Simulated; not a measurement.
# Strain and the band edges of ZrO2

Wanted: volume and shear deformation potentials of ZrO2, with elastic constants from the same runs. The cell was relaxed beforehand at this level; its volume lies 1.2 % under that of the starting entry.

Program: an electronic-structure code. Level of theory: DFT PBEsol, scalar-relativistic, plane waves, PAW; PAW set soft_1. Results are calculated unless marked as measured.

### 1. Set-up

It takes space group I4_1/amd (No. 141, tetragonal). Conventional cell: a = 3.999 Å, b = 3.999 Å, c = 10.651 Å, α = 90.00°, β = 90.00°, γ = 90.00°. Nearest to Zr lie 6 O at 2.07 to 2.14 Å. Nearest to O lie 3 Zr at 2.07 to 2.14 Å. Farther neighbours and most contacts between anions are not listed.

### 2. Tight relaxation

The runs that follow take small differences, which need a base closer to rest than an ordinary relaxation gives.

The input, input.yaml:

```yaml
crystal:
  lattice:
    - [-1.9993002352, 1.9993002352, 5.3257349486]
    - [1.9993002352, -1.9993002352, 5.3257349486]
    - [1.9993002352, 1.9993002352, -5.3257349486]
  atoms:
    - { symbol: Zr, position: [0.0, 0.0, 0.0] }
    - { symbol: Zr, position: [0.75, 0.25, 0.5] }
    - { symbol: O, position: [0.798637419, 0.798637419, 0.0] }
    - { symbol: O, position: [0.201362581, 0.201362581, 0.0] }
    - { symbol: O, position: [0.951362581, 0.451362581, 0.5] }
    - { symbol: O, position: [0.548637419, 0.048637419, 0.5] }
kpoints:
  mp_grid: { grid: [8, 8, 8] }
hamiltonian:
  xc: pbesol
  pseudopotentials: { kind: paw, paw: { folder: soft_1 }, xc_functional: pbe }
scf:
  occupations: { method: fixed }
output:
  forces: true
  stress: true
  eigenvalues: true
basis:
  ecutwfc: 600.0
relax:
  adjacent_minimum: "off"
  f_tol: 0.001
  max_steps: 60
  cell: { stress_tol: 0.01 }
```

Started as:

```console
dft run input.yaml --threads 4 --pin off --max-ram 16384MiB --backend cpu --events-out ev --progress --plain --runs-dir out
```

Numbers of over 12 decimals in the logs are rounded to 6 here.

Log:

```text
[...]
cell:  # Å, volume = 85.1508 Å³
    - [-1.999084, 1.999084, 5.326805]
    - [1.999084, -1.999084, 5.326805]
    - [1.999084, 1.999084, -5.326805]
  atoms:
    - { symbol: Zr, position: [0, 0, 0] }
    - { symbol: Zr, position: [0.75, 0.250000, 0.500000] }
    - { symbol: O, position: [0.798657, 0.798657, 0] }
    - { symbol: O, position: [0.201343, 0.201343, 0] }
    - { symbol: O, position: [0.951343, 0.451343, 0.500000] }
    - { symbol: O, position: [0.548657, 0.048657, 0.5] }
[key lines of the parts left out:]
SCF converged after 5 iterations
Free energy (F): -10511.311354 eV
Fermi energy:    6.856333 eV
P = ⅓ Tr σ = -0.0041 GPa (-0.041 kbar)
```

Wall time 21 s (4 threads of Intel Xeon Platinum 8259CL at 2.50GHz (Skylake/Cascade Lake), shared host); peak memory 0.63 GiB; 78 s of CPU time.

Little changed from the start: no atom moved by 0.005 Å and no cell edge by 0.1 %.

This step gave:

```yaml
free_energy: -10511.3114 eV
pressure: -0.004101 GPa
energy_per_atom: -1751.8852 eV
volume_per_atom: 14.19 Å³/atom
vbm_k: -0.5, -0.5, -0.5
cbm_k: 0, 0, 0
gap_on_the_ground_state_mesh: 3.905 eV
direct_gap_on_the_ground_state_mesh: 4.123 eV
```

### 3. Curvature at the band edges

The curvature is taken from levels at small steps around each extremum, in 13 directions and at two step lengths.

The input, input.yaml:

```yaml
crystal:
  lattice:
    - [-1.9990836612, 1.9990836612, 5.3268049303]
    - [1.9990836612, -1.9990836612, 5.3268049303]
    - [1.9990836612, 1.9990836612, -5.3268049303]
  atoms:
    - { symbol: Zr, position: [0.0, 0.0, 0.0] }
    - { symbol: Zr, position: [0.75, 0.25, 0.5] }
    - { symbol: O, position: [0.7986569672, 0.7986569672, 0.0] }
    - { symbol: O, position: [0.2013430328, 0.2013430328, 0.0] }
    - { symbol: O, position: [0.9513430328, 0.4513430328, 0.5] }
    - { symbol: O, position: [0.5486569672, 0.0486569672, 0.5] }
kpoints:
  mp_grid: { grid: [8, 8, 8] }
hamiltonian:
  xc: pbesol
  pseudopotentials: { kind: paw, paw: { folder: soft_1 }, xc_functional: pbe }
scf:
  occupations: { method: gaussian, width: 0.01 }
  n_extra_bands: 12
output:
  eigenvalues: true
  eigenstates:
    kpoints:
      - [0.0, 0.0, 0.0]
      - [-0.002545312, 0.002545312, 0.002545312]
      - [0.002545312, -0.002545312, 0.002545312]
      - [0.006782299, 0.006782299, -0.006782299]
      - [0.0, 0.0, 0.003599615]
      - [-0.003599615, 0.003599615, 0.0]
      - [0.002996002, 0.006595617, -0.002996002]
      - [-0.006595617, -0.002996002, 0.006595617]
      [... 151 more points cut here ...]
basis:
  ecutwfc: 600.0
checkpoint:
  read: start.run
  write: ck
  compress: false
  write_wavefunctions: false
  write_every: 100000
```

Log:

```text
Warning: checkpoint.read: basis.xc_grid differs: saved 2, current 1 (points along each axis for each point of the dense box; where the key is left out runs that use forces, runs that use the stress, dielectric runs by a finite field, finite-displacement phonons, runs of phonons.displacement_patterns under a GGA or a meta-GGA, phonons by method: dfpt, dielectric runs by the response, runs on support functions, runs on [...]
[...]
--- Band table (eV; the first three rows and the last of 59) ---
  k-point 0: bands = [... 20 lower, 6.5518, 6.5518, 6.5830, 6.5830, 10.7613, 11.8729, 12.4617, 13.2912, ... 8 higher]
  k-point 1: bands = [... 20 lower, 6.2138, 6.2797, 6.3021, 6.6743, 11.3354, 11.9697, 12.8636, 12.9417, ... 8 higher]
  k-point 2: bands = [... 20 lower, 5.7624, 6.0821, 6.5449, 6.7724, 11.8865, 12.1823, 12.4921, 12.6156, ... 8 higher]
  k-point 58: bands = [... 20 lower, 6.2405, 6.2405, 6.8563, 6.8563, 11.2707, 11.2707, 13.2602, 13.2602, ... 8 higher]
[key lines of the parts left out:]
SCF converged after 2 iterations
Free energy (F): -10511.311417 eV
Fermi energy:    8.808827 eV
```

It took 13 s on 4 threads; peak memory 0.69 GiB.

This step gave:

```yaml
gap: 3.905 eV
least_direct_gap_at_the_extrema: 4.178 eV
```

Principal masses from central differences at 0.008 and 0.03 1/Å; none where several bands meet, where no mass tensor could be fitted or where the gap at the point is too small for a parabola. Band extrema:

```csv
band,point,k1,k2,k3,valleys in the zone,degeneracy,E - E_VBM (eV),direct gap there (eV),m1 (m_e),m2 (m_e),m3 (m_e),DOS mass of one valley (m_e),conductivity mass (m_e),non-parabolicity (1/eV)
conduction,Γ,0,0,0,1,1,3.905,4.178,0.443,0.443,2.27,0.764,0.605,-
valence,M,-0.5,-0.5,-0.5,1,2,0,4.414,-,-,-,-,-,-
valence,Γ-X 0.83,0,0,0.4142,4,1,-0.0209,5.142,1.04,2.64,2.76,1.96,1.76,-
```

The refined gap is 3.905 eV, within a few meV of the value on the ground-state mesh.

### 4. Strained cell: uniform, +0.5 %

Uniform scaling of the cell gives the volume potentials and the stiffness against it.

The cell differs from the one that the last finished run ended in (a 6.031 → 6.061 Å, b 6.031 → 6.061 Å, c 6.031 → 6.061 Å).

The input, input.yaml:

```yaml
crystal:
  lattice:
    - [-2.0090790795, 2.0090790795, 5.3534389549]
    - [2.0090790795, -2.0090790795, 5.3534389549]
    - [2.0090790795, 2.0090790795, -5.3534389549]
  atoms:
    - { symbol: Zr, position: [0.0, 0.0, 0.0] }
    - { symbol: Zr, position: [0.75, 0.25, 0.5] }
    - { symbol: O, position: [0.7986569672, 0.7986569672, 0.0] }
    - { symbol: O, position: [0.2013430328, 0.2013430328, 0.0] }
    - { symbol: O, position: [0.9513430328, 0.4513430328, 0.5] }
    - { symbol: O, position: [0.5486569672, 0.0486569672, 0.5] }
kpoints:
  mp_grid: { grid: [6, 6, 6] }
hamiltonian:
  xc: pbesol
  pseudopotentials: { kind: paw, paw: { folder: soft_1 }, xc_functional: pbe }
scf:
  occupations: { method: gaussian, width: 0.01 }
  n_extra_bands: 9
output:
  forces: true
  stress: true
  eigenvalues: true
  eigenstates: { kpoints: [[0.0, 0.0, 0.0], [0.5, 0.5, 0.5]] }
  write_potential: true
  volumetric_format: npy
basis:
  ecutwfc: 600.0
relax:
  adjacent_minimum: "off"
  f_tol: 0.002
  max_steps: 30
```

Log:

```text
[...]
F+E_penalty+E_count = -10511.30055281 eV   max|allowed force component| = 4.434e-5 eV/Å
  atoms:
    - { symbol: Zr, position: [0, 0, 0] }
    - { symbol: Zr, position: [0.750000, 0.250000, 0.500000] }
    - { symbol: O, position: [0.799028, 0.799028, 0] }
    - { symbol: O, position: [0.200972, 0.200972, 0] }
    - { symbol: O, position: [0.950972, 0.450972, 0.500000] }
    - { symbol: O, position: [0.549028, 0.049028, 0.500000] }
[key lines of the parts left out:]
SCF converged after 5 iterations
Free energy (F): -10511.300553 eV
Fermi energy:    8.609312 eV
P = ⅓ Tr σ = -2.6890 GPa (-26.890 kbar)
```

It took 8.7 s on 4 threads; peak memory 0.63 GiB.

Hardly anything moved in the relaxation; the energy changed by under 0.2 meV an atom.

From the run's Fermi level; bands 1 to 24 are filled. Levels at the listed points:

```csv
k1,k2,k3,band 22 (eV),band 23 (eV),band 24 (eV),band 25 (eV),band 26 (eV),band 27 (eV)
0,0,0,-2.227,-2.216,-2.216,1.933,3.016,3.626
0.5,0.5,0.5,-2.547,-1.933,-1.933,2.43,2.43,4.407
```

The pressure is -2.69 GPa.

### 5. Strained cell: uniform, -0.5 %

The same strain reversed: the difference of the two runs gives the linear term.

The cell differs from the one that the last finished run ended in (a 6.061 → 6.000 Å, b 6.061 → 6.000 Å, c 6.061 → 6.000 Å).

Changes to input.yaml since step 4:

```diff
@@ -2,5 +2,5 @@
   lattice:
-    - [-2.0090790795, 2.0090790795, 5.3534389549]
-    - [2.0090790795, -2.0090790795, 5.3534389549]
-    - [2.0090790795, 2.0090790795, -5.3534389549]
+    - [-1.9890882429, 1.9890882429, 5.3001709056]
+    - [1.9890882429, -1.9890882429, 5.3001709056]
+    - [1.9890882429, 1.9890882429, -5.3001709056]
   atoms:
```

Log:

```text
[...]
Crystal: 6 atoms, lattice volume = 83.880 Å³
Basis set: ecut = 600 eV, 2781 PW (Γ), exchange–correlation on 96×96×96 points (8 copies of the dense FFT grid, shifted against one another)
Bands: 33, of which v1, the nominal top of the filled ones, is band 24 counted from 1 (23 counted from 0)
Symmetry: 16 space group operations
[...]
F+E_penalty+E_count = -10511.30025705 eV   max|allowed force component| = 8.922e-5 eV/Å
  atoms:
    - { symbol: Zr, position: [0, 0, 0] }
    - { symbol: Zr, position: [0.750000, 0.250000, 0.500000] }
    - { symbol: O, position: [0.798298, 0.798298, 0] }
    - { symbol: O, position: [0.201702, 0.201702, 0] }
    - { symbol: O, position: [0.951702, 0.451702, 0.500000] }
    - { symbol: O, position: [0.548298, 0.048298, 0.500000] }
[key lines of the parts left out:]
SCF converged after 2 iterations
Free energy (F): -10511.300257 eV
Fermi energy:    9.012629 eV
P = ⅓ Tr σ = 2.8736 GPa (28.736 kbar)
```

The job ended after 12 s (4 threads; peak memory 0.61 GiB; 44 s of CPU time).

No atom moved by 0.005 Å in the relaxation.

From the run's Fermi level; bands 1 to 24 are filled. Levels at the listed points:

```csv
k1,k2,k3,band 22 (eV),band 23 (eV),band 24 (eV),band 25 (eV),band 26 (eV),band 27 (eV)
0,0,0,-2.299,-2.223,-2.223,1.971,3.112,3.679
0.5,0.5,0.5,-2.591,-1.971,-1.971,2.493,2.493,4.496
```

The pressure is 2.87 GPa.

### 6. Strained cell: along x, +0.5 %

A stretch along x gives the potentials and stresses for that axis.

Changes to input.yaml since step 5:

```diff
@@ -2,5 +2,5 @@
   lattice:
-    - [-1.9890882429, 1.9890882429, 5.3001709056]
-    - [1.9890882429, -1.9890882429, 5.3001709056]
-    - [1.9890882429, 1.9890882429, -5.3001709056]
+    - [-2.0090790795, 1.9990836612, 5.3268049303]
+    - [2.0090790795, -1.9990836612, 5.3268049303]
+    - [2.0090790795, 1.9990836612, -5.3268049303]
   atoms:
```

Log:

```text
[...]
Crystal: 6 atoms, lattice volume = 85.577 Å³
Basis set: ecut = 600 eV, 2815 PW (Γ), exchange–correlation on 100×100×100 points (8 copies of the dense FFT grid, shifted against one another)
Bands: 33, of which v1, the nominal top of the filled ones, is band 24 counted from 1 (23 counted from 0)
Symmetry: 8 space group operations
[...]
F+E_penalty+E_count = -10511.30930741 eV   max|allowed force component| = 2.216e-4 eV/Å
  atoms:
    - { symbol: Zr, position: [-0.000394893, -0.000394893, 0] }
    - { symbol: Zr, position: [0.750395, 0.250395, 0.5] }
    - { symbol: O, position: [0.798543, 0.798543, 0] }
    - { symbol: O, position: [0.201377, 0.201377, 0] }
    - { symbol: O, position: [0.951457, 0.451457, 0.5] }
    - { symbol: O, position: [0.548623, 0.048623, 0.5] }
[key lines of the parts left out:]
SCF converged after 4 iterations
Free energy (F): -10511.309307 eV
Fermi energy:    8.738262 eV
P = ⅓ Tr σ = -0.9551 GPa (-9.551 kbar)
```

Run time: 22 s. Hardware: 4 threads; peak memory 0.66 GiB.

Hardly anything moved in the relaxation; the energy changed by under 0.2 meV an atom.

From the run's Fermi level; bands 1 to 24 are filled. Levels at the listed points:

```csv
k1,k2,k3,band 22 (eV),band 23 (eV),band 24 (eV),band 25 (eV),band 26 (eV),band 27 (eV)
0,0,0,-2.238,-2.227,-2.225,1.939,3.05,3.655
0.5,0.5,0.5,-2.556,-1.946,-1.939,2.44,2.455,4.369
```

### 7. Strained cell: along x, -0.5 %

The same strain reversed: the difference of the two runs gives the linear term.

Changes to input.yaml since step 6:

```diff
@@ -2,5 +2,5 @@
   lattice:
-    - [-2.0090790795, 1.9990836612, 5.3268049303]
-    - [2.0090790795, -1.9990836612, 5.3268049303]
-    - [2.0090790795, 1.9990836612, -5.3268049303]
+    - [-1.9890882429, 1.9990836612, 5.3268049303]
+    - [1.9890882429, -1.9990836612, 5.3268049303]
+    - [1.9890882429, 1.9990836612, -5.3268049303]
   atoms:
```

Log:

```text
[...]
Crystal: 6 atoms, lattice volume = 84.725 Å³
Basis set: ecut = 600 eV, 2793 PW (Γ), exchange–correlation on 100×100×100 points (8 copies of the dense FFT grid, shifted against one another)
Bands: 33, of which v1, the nominal top of the filled ones, is band 24 counted from 1 (23 counted from 0)
Symmetry: 8 space group operations
[...]
F+E_penalty+E_count = -10511.30927957 eV   max|allowed force component| = 2.550e-5 eV/Å
  atoms:
    - { symbol: Zr, position: [0.000399411, 0.000399411, 0] }
    - { symbol: Zr, position: [0.749601, 0.249601, 0.5] }
    - { symbol: O, position: [0.798795, 0.798795, 0] }
    - { symbol: O, position: [0.201317, 0.201317, 0] }
    - { symbol: O, position: [0.951205, 0.451205, 0.5] }
    - { symbol: O, position: [0.548683, 0.048683, 0.500000] }
[key lines of the parts left out:]
SCF converged after 4 iterations
Free energy (F): -10511.309280 eV
Fermi energy:    8.883870 eV
P = ⅓ Tr σ = 0.9820 GPa (9.820 kbar)
```

The job ended after 22 s (4 threads; peak memory 0.66 GiB).

No atom moved by 0.005 Å in the relaxation.

From the run's Fermi level; bands 1 to 24 are filled. Levels at the listed points:

```csv
k1,k2,k3,band 22 (eV),band 23 (eV),band 24 (eV),band 25 (eV),band 26 (eV),band 27 (eV)
0,0,0,-2.271,-2.231,-2.228,1.963,3.075,3.646
0.5,0.5,0.5,-2.573,-1.97,-1.963,2.465,2.48,4.443
```

[end of part 1 of 2]

[Launcher and loader lines and one remark on files are left out of these logs.]

[Logs are printed without paths, hosts, clocks, repeated set-up lines and the standing remarks that a program may print on its own settings, such as how far it seeks lower states.]

[Hosts, paths, dates, database ids (printed as entryN), source tags and the programs' standing remarks are cut or masked in the printed files.]
